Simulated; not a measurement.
# V_O (site 2) (−1) in a 24-atom cell of NbInO4 (P2/c)

Aim: the structure, spin and electronic states of V_O (site 2) in NbInO4 (P2/c) with charge −1. The model is a cell of 24 host atoms with 1 O taken out.

Program: an electronic-structure code. Level of theory: plane-wave PAW DFT, PBEsol; relaxation and single points of a defect supercell at fixed charge in a uniform background. Results are calculated unless marked as measured.

Most raw output is cut from this account.

## Step 1: Starting point

The cell holds 23 atoms: 4 Nb, 4 In and 15 O. Cell: a = 7.749 Å, b = 7.007 Å, c = 7.557 Å, α = 64.2°, β = 55.5°, γ = 61.4°. It derives from NbInO4 (space group P2/c). Nearest the centre at fractional (0.130, 0.771, 0.489): Nb1 at 1.88 Å, In7 at 2.15 Å, In6 at 2.24 Å, O22 at 2.81 Å, O14 at 2.82 Å, O12 at 2.88 Å, O16 at 2.88 Å, O10 at 2.92 Å. The cell carries charge −1.

Known beforehand: the electronic dielectric constant, principal values (5.11, 5.33, 5.60), and the static one, principal values (17.26, 18.81, 26.69), from a response run on this crystal (DFPT, PBEsol) at that run's own cell.

The cell's shortest repeat is 7.0 Å.

Spin is on, and the cell's moment is fixed at 1 μB.

## Step 2: Geometry, PBEsol

Each atom starts 0.05 Å or so off its site in a random direction. Forces are taken at one point at (¼, ¼, ¼). The cell holds 1 electron more than the neutral one, with a uniform background that keeps it neutral on the whole. The electron count is odd, so at least one spin is unpaired; this run locks the moment at 1 μB.

The input, qm1_M1.relax/input.yaml:

```yaml
crystal:
  lattice:
    - [-0.08358643, 5.79628441, 5.14261043]
    - [4.76602246, 0.0, 5.13678082]
    - [4.84960888, 5.79628441, -0.00582962]
  atoms:
    - { symbol: Nb, position: [0.28665504, 0.46334496, 0.53665504] }
    - { symbol: Nb, position: [0.78665504, 0.96334496, 0.03665504] }
    - { symbol: Nb, position: [0.21334496, 0.03665504, 0.96334496] }
    - { symbol: Nb, position: [0.71334496, 0.53665504, 0.46334496] }
    - { symbol: In, position: [0.28468188, 0.46531812, 0.03468188] }
    - { symbol: In, position: [0.78468188, 0.96531812, 0.53468188] }
    - { symbol: In, position: [0.21531812, 0.03468188, 0.46531812] }
    - { symbol: In, position: [0.71531812, 0.53468188, 0.96531812] }
    - { symbol: O, position: [0.26101039, 0.13982246, 0.1197283] }
    - { symbol: O, position: [0.76101039, 0.63982246, 0.6197283] }
    - { symbol: O, position: [0.3697283, 0.72943886, 0.01101039] }
    - { symbol: O, position: [0.8697283, 0.22943886, 0.51101039] }
    - { symbol: O, position: [0.23898961, 0.36017754, 0.3802717] }
    - { symbol: O, position: [0.73898961, 0.86017754, 0.8802717] }
    - { symbol: O, position: [0.6302717, 0.27056114, 0.98898961] }
    - { symbol: O, position: [0.06065518, 0.37698403, 0.83740656] }
    - { symbol: O, position: [0.56065518, 0.87698403, 0.33740656] }
    - { symbol: O, position: [0.08740656, 0.97495424, 0.81065518] }
    - { symbol: O, position: [0.58740656, 0.47495424, 0.31065518] }
    - { symbol: O, position: [0.43934482, 0.12301597, 0.66259344] }
    - { symbol: O, position: [0.93934482, 0.62301597, 0.16259344] }
    - { symbol: O, position: [0.41259344, 0.52504576, 0.68934482] }
    - { symbol: O, position: [0.91259344, 0.02504576, 0.18934482] }
  host:
    repeats: [1, 1, 1]
    atoms:
      - { symbol: Nb, position: [0.28665504, 0.46334496, 0.53665504] }
      - { symbol: Nb, position: [0.78665504, 0.96334496, 0.03665504] }
      # ... 22 more atoms of the perfect host
total_charge: -1
basis:
  ecutwfc: 420
  xc_grid: 2
hamiltonian:
  xc: pbesol
  pseudopotentials: { kind: paw, paw: { folder: soft_1 }, xc_functional: pbe }
kpoints:
  mp_grid: { grid: [1, 1, 1], shift: [0.25, 0.25, 0.25] }
magnetization:
  spin_polarized: true
  initial_magnetization: 1
  spin_locking: { lock_magnetization: hard }
scf:
  occupations: { method: fixed }
  max_iter: 100
output:
  forces: true
  charged_corrections:
    epsilon: [[5.36, 0.0, 0.09], [0.0, 5.11, 0.0], [0.09, 0.0, 5.57]]
    static_epsilon: [[21.05, 0.0, 3.55], [0.0, 17.26, 0.0], [3.55, 0.0, 24.45]]
    defect_position: [0.130272, 0.770561, 0.48899]
relax:
  f_tol: 0.02
  max_steps: 80
  random_displacement: { amplitude: 0.05, seed: 8893 }
checkpoint:
  write: "../qm1_M1.relax.run"
  compress: false
  write_wavefunctions: true
  write_every: 100000
```

The run is started by

```sh
dft run input.yaml --threads 4 --pin off --max-ram 15073MiB --backend cpu --events-out ev --progress --plain --runs-dir out
```

Wall time 45 s (4 threads of Arm Neoverse V1, shared host); peak memory 0.75 GiB.

Step by step:

| step | energy less that of the first step (eV) | largest force component (eV/Å) |
| --- | --- | --- |
| 1 | 0.0000 | 1.9673 |
| 2 | -0.8000 | 0.7192 |
| 3 | -1.0106 | 0.4554 |
| 4 | -1.0709 | 0.3200 |
| 5 | -1.1074 | 0.2432 |
| 6 | -1.1410 | 0.2802 |
| 7 | -1.1515 | 0.4207 |
| 8 | -1.1788 | 0.0994 |
| 9 | -1.1764 | 0.1069 |
| 10 | -1.1829 | 0.0309 |
| 11 | -1.1824 | 0.0827 |
| 12 | -1.1834 | 0.0274 |
| 13 | -1.1836 | 0.0069 |

Relaxation steps 9, 11 were tried and not accepted.

The atoms that moved most (Å, from the sites as typed, ahead of the random displacement, the mean shift of all atoms taken out):

| atom | dx | dy | dz | length |
| --- | --- | --- | --- | --- |
| In7 | -0.382 | 0.102 | -0.503 | 0.640 |
| O13 | 0.138 | -0.191 | 0.141 | 0.274 |
| O17 | 0.087 | 0.144 | 0.123 | 0.209 |
| O22 | 0.054 | -0.082 | 0.096 | 0.137 |
| O12 | 0.073 | 0.009 | -0.106 | 0.129 |
| Nb1 | -0.106 | 0.008 | -0.050 | 0.118 |
| O21 | -0.068 | -0.066 | -0.018 | 0.096 |
| O19 | 0.039 | 0.024 | 0.076 | 0.089 |

The relaxed structure:

```xyz
23
Lattice="-0.0836 5.7963 5.1426 4.7660 0.0000 5.1368 4.8496 5.7963 -0.0058" Properties=species:S:1:pos:R:3 pbc="T T T"
Nb    4.6831    4.7861    3.8007
Nb    4.7385    4.7429    8.9877
Nb    4.8699    6.8351    1.2957
Nb    4.7068    6.8692    6.4864
In    2.3384    1.8288    3.8811
In    7.1184    7.6449    8.9719
In    2.0243    4.0538    0.7797
In    7.1738    9.7676    6.4327
O     1.1976    2.2484    2.1121
O     5.9913    8.0940    7.2157
O     3.5195    2.2032    5.6745
O     3.5748    8.0191    5.5418
O     3.6810    3.4050    3.2177
O     8.3424    9.3665    8.1830
O     6.0598    9.3670    4.6516
O     5.9021    5.2677    2.2741
O     5.8588    5.3560    7.5089
O     8.6182    5.2396    5.4084
O     3.7632    5.2357    5.5345
O     3.7513    6.3294    2.8996
O     3.6143    6.3273    8.0119
O     5.8671    6.3114    4.9102
O     1.0169    6.3721    4.8696
```

The largest force component ends at 0.0069 eV/Å, within the tolerance of 0.02 eV/Å. The energy fell by 1.18 eV, counted from the randomly displaced start.

The atoms nearest to the centre after the run:

| atom | distance (Å) |
| --- | --- |
| In7 | 1.567 |
| Nb1 | 1.984 |
| In6 | 2.243 |
| O22 | 2.742 |
| O13 | 2.747 |
| O10 | 2.861 |
| O14 | 2.870 |
| O16 | 2.892 |
| O12 | 2.901 |
| O9 | 2.947 |
| O19 | 2.948 |

## Step 3: Single point

Defect states can disperse in a cell of this size, so the energy is taken again at a 2×2×2 shifted mesh, on the relaxed structure. This run also reports how far each state near the gap is spread, and the spin density at the nuclei.

The sampling is now a 2×2×2 shifted mesh.

The input, qm1_M1.point/input.yaml:

```yaml
crystal:
  checkpoint: "../qm1_M1.relax.run"
  host: checkpoint
total_charge: -1
basis:
  ecutwfc: 420
  xc_grid: 2
hamiltonian:
  xc: pbesol
  pseudopotentials: { kind: paw, paw: { folder: soft_1 }, xc_functional: pbe }
kpoints:
  mp_grid: { grid: [2, 2, 2], shift: [0.5, 0.5, 0.5] }
magnetization:
  spin_polarized: true
  initial_magnetization: 1
  spin_locking: { lock_magnetization: hard }
scf:
  occupations: { method: fermi_dirac, width: 0.01 }
  max_iter: 100
output:
  forces: true
  eigenvalues: true
  charged_corrections:
    epsilon: [[5.36, 0.0, 0.09], [0.0, 5.11, 0.0], [0.09, 0.0, 5.57]]
    static_epsilon: [[21.05, 0.0, 3.55], [0.0, 17.26, 0.0], [3.55, 0.0, 24.45]]
    defect_position: [0.130272, 0.770561, 0.48899]
  eigenstates: { localisation: true }
  populations: true
  efg: {}
  band_densities: [{ bands: [v1, v1] }, { bands: [c1, c1] }]
  write_density: true
  write_potential: true
  volumetric_format: npy
checkpoint:
  read: "../qm1_M1.relax.run"
  write: "../qm1_M1.point.run"
  compress: false
  write_wavefunctions: false
  write_every: 100000
```

Run time: 26 s. Hardware: 4 threads; peak memory 1.1 GiB.

Under PBEsol at a 2×2×2 shifted mesh the largest force component on this structure is 0.54 eV/Å, so it isn't at rest in these settings.

States next to the filling edge at the first k-point, on the run's own zero (eigenstates.tsv). The participation number counts the atoms that a state is spread over, of 23; bands count from 0.

| spin | band | energy (eV) | occupation | participation | largest share on | share |
| --- | --- | --- | --- | --- | --- | --- |
| down | 91 | 8.071 | 1.00 | 15.5 | O19 | 0.09 |
| down | 92 | 8.136 | 1.00 | 11.8 | O22 | 0.20 |
| down | 93 | 8.200 | 1.00 | 12.0 | O23 | 0.15 |
| down | 94 | 8.332 | 1.00 | 8.8 | O18 | 0.26 |
| down | 95 | 8.348 | 1.00 | 10.9 | O19 | 0.15 |
| down | 96 | 9.894 | 1.00 | 7.9 | In7 | 0.30 |
| down | 97 | 12.034 | 0.00 | 12.9 | Nb4 | 0.15 |
| down | 98 | 12.454 | 0.00 | 10.8 | Nb1 | 0.19 |
| down | 99 | 12.514 | 0.00 | 8.3 | Nb3 | 0.26 |
| down | 100 | 12.653 | 0.00 | 7.4 | Nb1 | 0.31 |
| down | 101 | 12.723 | 0.00 | 6.4 | Nb3 | 0.35 |
| up | 92 | 8.128 | 1.00 | 11.9 | O22 | 0.20 |
| up | 93 | 8.191 | 1.00 | 12.1 | O23 | 0.14 |
| up | 94 | 8.315 | 1.00 | 9.2 | O18 | 0.21 |
| up | 95 | 8.333 | 1.00 | 12.9 | O13 | 0.13 |
| up | 96 | 9.815 | 1.00 | 8.2 | In7 | 0.29 |
| up | 97 | 11.724 | 1.00 | 5.1 | Nb1 | 0.41 |
| up | 98 | 12.153 | 0.00 | 9.7 | Nb1 | 0.23 |
| up | 99 | 12.438 | 0.00 | 11.1 | Nb3 | 0.19 |
| up | 100 | 12.461 | 0.00 | 11.0 | Nb3 | 0.20 |
| up | 101 | 12.659 | 0.00 | 6.2 | Nb3 | 0.35 |
| up | 102 | 12.742 | 0.00 | 11.6 | Nb2 | 0.17 |

Under PBEsol at the first k-point of a 2×2×2 shifted mesh, the highest filled state is spin up, spread over 5 of 23 atoms, and the lowest empty one, 0.31 eV above it, is spin down, spread over 13 of 23 atoms.

Valence electrons by atom (Löwdin), nearest atoms first, with the excess over far atoms of the same element, which can also hold differences between inequivalent host sites (the log counts sites from 0):

| atom | distance from the centre (Å) | electrons | excess |
| --- | --- | --- | --- |
| In7 | 1.57 | 12.461 | 0.538 |
| Nb1 | 1.98 | 11.732 | 0.233 |
| In6 | 2.24 | 12.061 | 0.138 |
| O22 | 2.74 | 6.686 | 0.052 |
| O13 | 2.75 | 6.550 | -0.084 |
| O10 | 2.86 | 6.646 | 0.012 |
| O14 | 2.87 | 6.627 | -0.008 |
| O16 | 2.89 | 6.668 | 0.034 |

The largest moments in the atoms' spheres: Nb1 0.21, Nb4 0.06, O19 0.03, Nb3 0.03, Nb2 0.03, O13 -0.02 μB.

Contact couplings A = (2/3) μ0 ge μB gN μN ρs / (2S h), for each element's most abundant magnetic isotope:

| atom | isotope | distance from the centre (Å) | contact spin density (e/Å³) | A (MHz) |
| --- | --- | --- | --- | --- |
| In6 | 115In | 2.24 | 7.77 | 1134.2 |
| In7 | 115In | 1.57 | 3.05 | 445.8 |
| In8 | 115In | 3.57 | 2.95 | 430.3 |
| In5 | 115In | 4.16 | 2.39 | 349.6 |
| Nb1 | 93Nb | 1.98 | -0.702 | -114.2 |
| Nb4 | 93Nb | 4.00 | -0.242 | -39.4 |
| Nb3 | 93Nb | 3.37 | 0.184 | 30.0 |
| Nb2 | 93Nb | 3.90 | -0.122 | -19.8 |
| O10 | 17O | 2.86 | 0.201 | -18.1 |
| O23 | 17O | 3.03 | 0.132 | -11.9 |

Spin density in the ab plane at fractional z = 0.489, through the centre, with atoms of Nb and In and O within 0.45 Å of it.

Values in e/Å³, 10 rows by 16 columns, each cell a mean:
```
0.00 0.00 0.00 0.00 0.00 0.00 0.00 0.00 0.00 0.00 0.00 0.00 0.00 0.00 0.01 0.01
0.01 0.00 0.00 0.00 0.00 0.00 0.00 0.00 0.00 0.00 0.00 0.00 0.00 0.00 0.01 0.01
0.01 0.01 0.00 0.00 0.01 0.01 0.00 0.00 0.00 0.00 0.00 0.00 0.00 0.00 0.00 0.01
0.01 0.02 0.02 0.01 0.03 0.03 0.01 0.00 0.01 0.02 0.01 0.02 0.01 0.00 0.00 0.00
0.00 0.01 0.03 0.03 0.08 0.15 0.03 0.00 0.00 0.01 0.03 0.02 0.02 0.01 0.00 0.00
0.00 0.00 0.00 0.01 0.03 0.10 0.11 0.03 0.00 0.00 0.02 0.04 0.02 0.02 0.01 0.00
0.00 0.00 0.00 0.00 0.01 0.04 0.16 0.09 0.01 0.00 0.00 0.01 0.00 0.00 0.00 0.00
0.00 0.00 0.00 0.00 0.00 0.00 0.01 0.01 0.01 0.00 0.00 0.00 0.00 0.01 0.00 0.00
0.00 0.00 0.00 0.00 0.00 0.00 0.00 0.00 0.00 0.00 0.00 0.00 0.00 0.00 0.00 0.00
0.00 0.00 0.00 0.00 0.00 0.00 0.00 0.00 0.00 0.00 0.00 0.00 0.00 0.00 0.00 0.00
```
Columns run along a (7.7 Å), rows up along b (7.0 Å). Atoms in or near the plane, at fractional coordinates: Nb at (0.29, 0.45), Nb at (0.73, 0.53), In at (0.78, 0.96), In at (0.22, 0.94), O at (0.85, 0.23).

Electrostatic potential energy in the ab plane at fractional z = 0.489, through the centre, with atoms of Nb and In and O within 0.45 Å of it. With pseudopotentials it is smooth inside the atoms' cores, unlike the true potential.

Ten even steps from '_' (-48 eV) to '@' (15 eV), each cell a mean:
```
@@%%++--------**@@@@@@@@@@@@%%**--------++%%
@@%%##==------++%%@@@@@@@@@@@@%%**------++%%
@@@@%%**==----++##@@@@@@@@@@@@@@%%**++++**%%
@@@@@@%%##++++**%%@@@@@@@@@@@@@@@@%%%%##%%%%
@@@@@@@@@@%%%%%%@@@@@@@@@@@@@@@@@@@@@@@@@@@@
@@@@@@@@@@@@@@@@@@@@@@@@%%######%%@@@@@@@@@@
@@@@@@%%%%%%%%%%@@@@@@@@##++----++##%%@@@@@@
@@@@@@%%**++++**%%@@@@@@##--____..==%%@@@@@@
@@@@@@%%++..__::++%%@@@@%%==______..**%%@@@@
@@@@@@%%++..____..**%%@@@@##::______==##@@@@
@@@@@@%%**::______==##@@@@%%**--....==##@@@@
@@@@@@%%##**::____--##@@@@@@%%##**++**%%@@@@
@@@@@@@@%%%%##++==++##@@@@@@@@@@%%##++**@@@@
@@@@@@@@@@@@@@%%%%%%%%@@@@@@@@@@@@**----**@@
@@@@@@@@@@@@@@@@@@@@@@@@@@@@@@@@@@%%==::--##
@@@@@@@@@@@@@@@@@@@@@@@@@@@@@@%%%%%%##====##
@@@@%%%%%%@@@@@@@@@@@@@@@@@@%%##****%%%%%%@@
@@%%**++++##%%@@@@@@@@@@@@@@##++----++##%%@@
@@##==----==**%%@@@@@@@@@@@@%%++------==##@@
```
Columns run along a (7.7 Å; values clipped at the 3rd and 97th percentile), rows up along b (7.0 Å). Atoms in or near the plane, at fractional coordinates: Nb at (0.29, 0.45), Nb at (0.73, 0.53), In at (0.78, 0.96), In at (0.22, 0.94), O at (0.85, 0.23).

Valence density in the ab plane at fractional z = 0.489, through the centre, with atoms of Nb and In and O within 0.45 Å of it. It is the smooth field of the valence electrons, not physical close to the nuclei.

Ten even steps from '0' (0.04 × 1e0 e/Å³) to '9' (8.95 × 1e0 e/Å³), each cell a mean:
```
0015983000000000377410
0003895100000000135310
0000354100000000001100
0000011000000000000000
0000000000000000000000
0000000000000000000000
0000000000000121100000
0000011000000144310000
0000133200000145530000
0000135530000024541000
0000124541000001331000
0000112331000000011000
0000000110000000012100
0000000000000000014420
0000000000000000013641
0000000000000000001331
0000000000000000000010
0001100000000001231000
0014530000000001475100
```
Columns run along a (7.7 Å), rows up along b (7.0 Å). Atoms in or near the plane, at fractional coordinates: Nb at (0.29, 0.45), Nb at (0.73, 0.53), In at (0.78, 0.96), In at (0.22, 0.94), O at (0.85, 0.23).

## Step 4: Single point

The energy is taken again at a 2×2×2 shifted mesh, on the same structure.

qm1_M1.s4/input.yaml, as its differences from qm1_M1.point/input.yaml of step 3:

```diff
@@ -19,2 +19,3 @@
   max_iter: 100
+  eigensolver: { kind: davidson }
 output:
@@ -26,12 +27,4 @@
     defect_position: [0.130272, 0.770561, 0.48899]
-  eigenstates: { localisation: true }
-  populations: true
-  efg: {}
-  band_densities: [{ bands: [v1, v1] }, { bands: [c1, c1] }]
-  write_density: true
-  write_potential: true
-  volumetric_format: npy
 checkpoint:
-  read: "../qm1_M1.relax.run"
-  write: "../qm1_M1.point.run"
+  write: "../qm1_M1.s4.run"
   compress: false
```

Wall time 30 s (4 threads); peak memory 1.1 GiB.

Under PBEsol at a 2×2×2 shifted mesh the largest force component on this structure is 0.54 eV/Å, so it isn't at rest in these settings. Filled and empty levels lie 0.11 eV apart.

The largest moments in the atoms' spheres: Nb1 0.21, Nb4 0.06, O19 0.03, Nb3 0.03, Nb2 0.03, O13 -0.02 μB.

## Step 5: Single point on the relaxed structure

qm1_M1.s5/input.yaml, as its differences from qm1_M1.s4/input.yaml of step 4:

```diff
@@ -19,3 +19,3 @@
   max_iter: 100
-  eigensolver: { kind: davidson }
+  mixing: { algorithm: broyden }
 output:
@@ -28,3 +28,3 @@
 checkpoint:
-  write: "../qm1_M1.s4.run"
+  write: "../qm1_M1.s5.run"
   compress: false
```

Wall time 26 s (4 threads); peak memory 1.1 GiB; 1.7 min of CPU time.

Under PBEsol at a 2×2×2 shifted mesh the largest force component on this structure is 0.54 eV/Å, so it isn't at rest in these settings. Filled and empty levels lie 0.11 eV apart.

The largest moments in the atoms' spheres: Nb1 0.21, Nb4 0.06, O19 0.03, Nb3 0.03, Nb2 0.03, O13 -0.02 μB.

## Step 6: A series in threads

qm1_M1.s0/input.yaml, as its differences from qm1_M1.s5/input.yaml of step 5:

```diff
@@ -19,3 +19,2 @@
   max_iter: 100
-  mixing: { algorithm: broyden }
 output:
@@ -28,3 +27,3 @@
 checkpoint:
-  write: "../qm1_M1.s5.run"
+  write: "../qm1_M1.s0.run"
   compress: false
```

Single points on the same structure, on Arm Neoverse V1, shared host:

| setting | threads | energy less the last (eV) | largest force (eV/Å) | SCF cycles | time | peak memory (GiB) |
| --- | --- | --- | --- | --- | --- | --- |
| 1 | 1 | 0.0000 | 0.540 | 14 | 86 s | 0.79 |
| 2 | 2 | 0.0000 | 0.540 | 14 | 44 s | 0.81 |
| 4 | 4 | 0.0000 | 0.540 | 14 | 23 s | 1.1 |
| 8 | 4 | 0.0000 | 0.540 | 14 | 23 s | 1.1 |

From the caveats of place-levels on the PBEsol run of this state at a 2×2×2 shifted mesh, each cut to its opening words:

- charge −1 (1 μB): it parts from the run at its places by a charge that spreads by about 1.9 Å along one vector (1.1 Å or more is wide), by its potential at epsilon [[5.36, 0, [...]
- charge −1 (1 μB): a band-filling correction moves a carrier to the host's band edge, which changes its energy by -0.137 eV
- charge −1 (1 μB): its alignment with the host at atomic sites is doubtful: the cell is too small to show whether the defect's potential has decayed: take a larger one
- charge −1 (1 μB): the host's ions (past the first shell or, of a walk that freed a part, those that it held) aren't shown at rest: they stand up to 0.229 Å off their sites, 0.16 [...]

## Step 7: Results

```json
{"charge": "−1", "total moment": "1.00 μB, locked in the input", "energy gained in the first finished relaxation of this state as set up": "1.18 eV, from the randomly displaced start", "largest displacement from the ideal sites": "0.64 Å", "atoms nearest to the centre": "In 1.57, Nb 1.98, In 2.24, O 2.74, O 2.75, O 2.86, O 2.87, O 2.89, O 2.90 Å", "highest filled state at the first k-point": "spin up, spread over 5 of 23 atoms", "lowest empty state at the first k-point": "0.31 eV above it, spin down, spread over 13 of 23 atoms"}
```

At charge −1 the cell relaxes by 1.18 eV from its start (a figure that depends in part on that start) in its first finished relaxation; after the last one (PBEsol) atoms stand up to 0.64 Å from the ideal sites; at the first k-point the highest filled state is spread over 5 of 23 atoms and the lowest empty one lies 0.31 eV above it. place-levels (PBEsol) holds charge −1 at 1 μB, and puts (0/−1) at 3.35 eV (with band filling) above the valence top, with a gap of 3.14 eV. The energy fell by 1.184 eV from the randomly displaced start; against the sites as typed, In7 ends farthest off, by 0.64 Å, once the mean shift is taken out. Under PBEsol at a 2×2×2 shifted mesh the largest force component on this structure is 0.54 eV/Å, so it isn't at rest in these settings. Against a neutral run at the same places, place-levels reads the difference in charge as wide (1.85 Å where it is widest against the cell, wide from 1.05 Å); the carrier so read can be that of either run. Under PBEsol at a 2×2×2 shifted mesh, the place-levels run that reads this state adds a band-filling term of -0.14 eV, which it does where it finds carriers beyond a band edge of the host. Limits: the images are only 7.0 Å apart; PBEsol makes the gap too small and tends to spread out bound carriers; spin–orbit coupling, which can matter with heavy atoms, is left out; force components of up to 0.54 eV/Å remain in a run at the final settings.

[Logs are printed without paths, hosts, clocks, repeated set-up lines and the standing remarks that a program may print on its own settings, such as how far it seeks lower states.]

[Hosts, paths, dates, database ids (printed as entryN), source tags and the programs' standing remarks are cut or masked in the printed files.]

[A defect's name tells the site on which it was built; relaxed atoms can leave that site.]

[For some hosts the program warned that the k-mesh of the response run may be too coarse for force constants and the static dielectric constant; such warnings are not shown here.]
